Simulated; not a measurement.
# Charge state −1 of Zr_Be in BeH2 (Ibam), part 3 of 3

How does the lattice of BeH2 (Ibam) respond to Zr_Be at charge −1, and which states lie at the filling edge? The model is a cell of 72 host atoms with 1 Be taken out and 1 Zr put in.

Plane-wave PAW DFT, PBEsol; relaxation and single points of a defect supercell at fixed charge in a uniform background.

So far. Step 3 (Single point): Under PBEsol at the zone centre alone, the highest filled state is spin up, spread over 6 of 72 atoms, and the lowest empty one, 0.78 eV above it, is spin down, spread over 10 of 72 atoms.

## Step 4: Single point

Level of this step: plane-wave PAW DFT, PBEsol; single point of a charged defect supercell on the structure relaxed with PBEsol; PAW set soft_1.

qm1_M1.s4/input.yaml reads:

```yaml
crystal:
  checkpoint: "../qm1_M1.relax.run"
  host: checkpoint
total_charge: -1
basis:
  ecutwfc: 420
  xc_grid: 2
hamiltonian:
  xc: pbesol
  pseudopotentials: { kind: paw, paw: { folder: soft_1 }, xc_functional: pbe }
kpoints:
  mp_grid: { grid: [1, 1, 1] }
magnetization:
  spin_polarized: true
  initial_magnetization: 1
  spin_locking: { lock_magnetization: hard }
scf:
  occupations: { method: fixed }
  max_iter: 80
  eigensolver: { kind: davidson }
output:
  forces: true
  eigenvalues: true
  charged_corrections:
    epsilon: [3.63, 3.74, 3.59]
    static_epsilon: [4.37, 5.16, 5.26]
    defect_position: [0.125, 0.625, 0.875]
checkpoint:
  write: "../qm1_M1.s4.run"
  compress: false
  write_wavefunctions: false
  write_every: 100000
```

Launch:

```console
$ dft run input.yaml --threads 4 --pin off --max-ram 15073MiB --backend cpu --events-out ev --progress --plain --runs-dir out
```

Numbers of over 12 decimals in the logs are rounded to 6 here.

The program printed:

```text
[...]
davidson cushion auto → on  (no smearing: the cushion is to keep the highest requested band from converging to the state above it; pin scf.eigensolver.cushion to override)
Crystal: 72 atoms, lattice volume = 527.078 Å³
Basis set: ecut = 420 eV, 10297 PW (Γ), exchange–correlation on 160×120×144 points (8 copies of the dense FFT grid, shifted against one another)
Bands: 126, of which v1, the nominal top of the filled ones, is band 54 counted from 1 (53 counted from 0)
Symmetry: 1 space group operations
[...]
k-points: 1
[...]
Starting moments: Σ|m| = 1 μB on 1 of 72 sites
[...]
iter 1 solved again at ethr=3.21e-2 eV; its pass at ethr=1.00e-1 eV (dr2=3.44e1 eV) is discarded
[...]
atom   1  Be    -0.00146420    -0.00021053     0.00180612
  atom   2  Be    -0.00276987     0.00051909    -0.00603324
  [... 2 atoms left out ...]
  atom   5  Zr     0.00428272     0.00272271    -0.01263879
  [... 14 atoms left out ...]
  atom  20  Be     0.00862729     0.00336757     0.00229310
  [... 7 atoms left out ...]
  atom  28  H      0.00524454    -0.00608331     0.00299464
  [... 4 atoms left out ...]
  atom  33  H     -0.00268106    -0.00399087    -0.00187729
  [... 3 atoms left out ...]
  atom  37  H      0.00202537     0.00452030     0.00140640
  [... 6 atoms left out ...]
  atom  44  H     -0.00135064    -0.00033849     0.00121961
  [... 1 atom left out ...]
  atom  46  H      0.00010667     0.00138302     0.00191944
  [... 2 atoms left out ...]
  atom  49  H      0.00167130     0.00064983    -0.00076747
  [... 3 atoms left out ...]
  atom  53  H     -0.00050531    -0.00142368    -0.00002867
  [... 11 atoms left out ...]
  atom  65  H     -0.00403873     0.00082643     0.00335794
  [... 7 atoms left out ...]
  max |Σ_I F_I| component: 1.30e-4 eV/Å
[...]
--- Band table (eV) ---
[...]
[key lines of the parts left out:]
SCF converged after 9 iterations
Magnetization: 1.0000 μB (54.0000 up, 53.0000 down)
Free energy (F): -6954.304556 eV
Fermi energy:    3.524925 (↑ 3.524925, ↓ 3.181054) eV
```

The job ended after 7.4 s (4 threads of Arm Neoverse V1, shared host; peak memory 0.91 GiB; 27 s of CPU time).

The largest moments in the atoms' spheres: Zr5 0.20, H58 0.00, H62 0.00, H32 0.00, H69 0.00, H33 0.00 μB.

## Step 5: Single point

qm1_M1.s5/input.yaml, as its differences from qm1_M1.s4/input.yaml of step 4:

```diff
@@ -19,3 +19,3 @@
   max_iter: 80
-  eigensolver: { kind: davidson }
+  mixing: { algorithm: broyden }
 output:
@@ -28,3 +28,3 @@
 checkpoint:
-  write: "../qm1_M1.s4.run"
+  write: "../qm1_M1.s5.run"
   compress: false
```

The program printed:

```text
[...]
Warning: This run holds its total moment fixed (magnetization.spin_locking.lock_magnetization: hard) and mixes its density by anderson or broyden (scf.mixing.algorithm, typed or taken by auto). [...]
[...]
Crystal: 72 atoms, lattice volume = 527.078 Å³
Basis set: ecut = 420 eV, 10297 PW (Γ), exchange–correlation on 160×120×144 points (8 copies of the dense FFT grid, shifted against one another)
Bands: 126, of which v1, the nominal top of the filled ones, is band 54 counted from 1 (53 counted from 0)
Symmetry: 1 space group operations
[...]
k-points: 1
[...]
Starting moments: Σ|m| = 1 μB on 1 of 72 sites
[...]
SCF iter   1: F=—  HF=-6966.210801 eV  |F-HF|=—  |Δ(HF+E_count)|=         —  Δρ=4.39e-2 (↑4.39e-2 ↓4.32e-2)  dr2=3.43e1  dr2_m=2.06e-1  M=1.000 μB ∫|m|=1.068 μB  β_m=1.20  ethr=3.10e-3  ⟨swp⟩=6.0  Hψ=981  notcnv=0  defer=135
[...]
atom   1  Be    -0.00146558    -0.00020519     0.00180342
  atom   2  Be    -0.00277219     0.00051206    -0.00606732
  [... 2 atoms left out ...]
  atom   5  Zr     0.00428835     0.00285630    -0.01229065
  [... 14 atoms left out ...]
  atom  20  Be     0.00868423     0.00328077     0.00224700
  [... 7 atoms left out ...]
  atom  28  H      0.00528366    -0.00605937     0.00304315
  [... 4 atoms left out ...]
  atom  33  H     -0.00265014    -0.00394984    -0.00188893
  [... 3 atoms left out ...]
  atom  37  H      0.00196534     0.00451097     0.00140388
  [... 6 atoms left out ...]
  atom  44  H     -0.00130592    -0.00030842     0.00124026
  [... 1 atom left out ...]
  atom  46  H      0.00014453     0.00137699     0.00192361
  [... 2 atoms left out ...]
  atom  49  H      0.00160789     0.00062420    -0.00075161
  [... 3 atoms left out ...]
  atom  53  H     -0.00052087    -0.00141173    -0.00002127
  [... 11 atoms left out ...]
  atom  65  H     -0.00405058     0.00083360     0.00340376
  [... 7 atoms left out ...]
  max |Σ_I F_I| component: 1.21e-5 eV/Å
[...]
--- Band table (eV) ---
[...]
[key lines of the parts left out:]
SCF converged after 13 iterations
Magnetization: 1.0000 μB (54.0000 up, 53.0000 down)
Free energy (F): -6954.304557 eV
Fermi energy:    3.524909 (↑ 3.524909, ↓ 3.181049) eV
```

Run time: 7.5 s. Hardware: 4 threads; peak memory 0.86 GiB; 28 s of CPU time.

The largest moments in the atoms' spheres: Zr5 0.20, H58 0.00, H62 0.00, H32 0.00, H69 0.00, H33 0.00 μB.

## Step 6: A series in threads

qm1_M1.s0/input.yaml, as its differences from qm1_M1.s5/input.yaml of step 5:

```diff
@@ -19,3 +19,2 @@
   max_iter: 80
-  mixing: { algorithm: broyden }
 output:
@@ -28,3 +27,3 @@
 checkpoint:
-  write: "../qm1_M1.s5.run"
+  write: "../qm1_M1.s0.run"
   compress: false
```

Single points on the same structure, on Arm Neoverse V1, shared host:

| setting | threads | energy less the last (eV) | largest force (eV/Å) | SCF cycles | time | peak memory (GiB) |
| --- | --- | --- | --- | --- | --- | --- |
| 1 | 1 | 0.0000 | 0.012 | 9 | 22 s | 0.83 |
| 2 | 2 | 0.0000 | 0.012 | 9 | 12 s | 0.85 |
| 4 | 4 | 0.0000 | 0.012 | 9 | 6.4 s | 0.86 |
| 8 | 4 | 0.0000 | 0.012 | 9 | 6.3 s | 0.86 |

From the caveats of place-levels on the PBEsol run of this state at the zone centre alone, each cut to its opening words:

- charge −1 (1 μB): it parts from the run at its places by a charge that spreads by about 1.2 Å along one vector (1.1 Å or more is wide), by its potential at epsilon [3.63, 3.74, [...]
- charge −1 (1 μB): its only k-point is the zone centre, where a defect's energies can be off by tenths of an eV or more
- charge −1 (1 μB): its alignment with the host at atomic sites is doubtful: the mean over the far sites moves by +0.0958 eV from their farther parts to their nearer, more than [...]
- charge −1 (1 μB): its displacements don't fall off away from the defect: farther atoms stand 0.051 Å off the host's places
- charge −1 (1 μB): flagged: stability check not made

## Step 7: Outcome

| Quantity | Value |
| --- | --- |
| charge | −1 |
| total moment | 1.00 μB, locked in the input |
| energy gained in the first finished relaxation of this state as set up | 8.97 eV, from the randomly displaced start |
| largest displacement from the ideal sites | 0.51 Å |
| neighbours of Zr5 | H 1.93, H 1.93, H 1.93, H 1.93, H 2.36, H 2.37, H 2.41, H 2.42 Å |
| correction by place-levels, image charge and alignment (PBEsol) | -0.20 eV |
| move of Zr5 off its site | 0.03 Å |
| highest filled state at the first k-point | spin up, spread over 6 of 72 atoms |
| lowest empty state at the first k-point | 0.78 eV above it, spin down, spread over 10 of 72 atoms |
| largest contact hyperfine coupling | -18.8 MHz (1H, H33) |

At charge −1 the cell relaxes by 8.97 eV from its start (a figure that depends in part on that start) in its first finished relaxation; after the last one (PBEsol) atoms stand up to 0.51 Å from the ideal sites; at the first k-point the highest filled state is spread over 6 of 72 atoms and the lowest empty one lies 0.78 eV above it. place-levels (PBEsol) holds charge −1 at 1 μB, and puts (0/−1) at 4.38 eV above the valence top, with a gap of 4.98 eV. The energy fell by 8.972 eV from the randomly displaced start; against the sites as typed, H65 ends farthest off, by 0.51 Å, once the mean shift is taken out. Against a neutral run at the same places, place-levels reads the difference in charge as wide (1.24 Å where it is widest against the cell, wide from 1.13 Å); the carrier so read can be that of either run. Limits: sampling at the zone centre alone can move energies of charged and open-shell states by tenths of an eV or more in cells of this size; the images are only 8.0 Å apart; PBEsol makes the gap too small and tends to spread out bound carriers.

[Logs are printed without paths, hosts, clocks, repeated set-up lines and the standing remarks that a program may print on its own settings, such as how far it seeks lower states.]

[Hosts, paths, dates, database ids (printed as entryN), source tags and the programs' standing remarks are cut or masked in the printed files.]

[A defect's name tells the site on which it was built; relaxed atoms can leave that site.]

[For some hosts the program warned that the k-mesh of the response run may be too coarse for force constants and the static dielectric constant; such warnings are not shown here.]
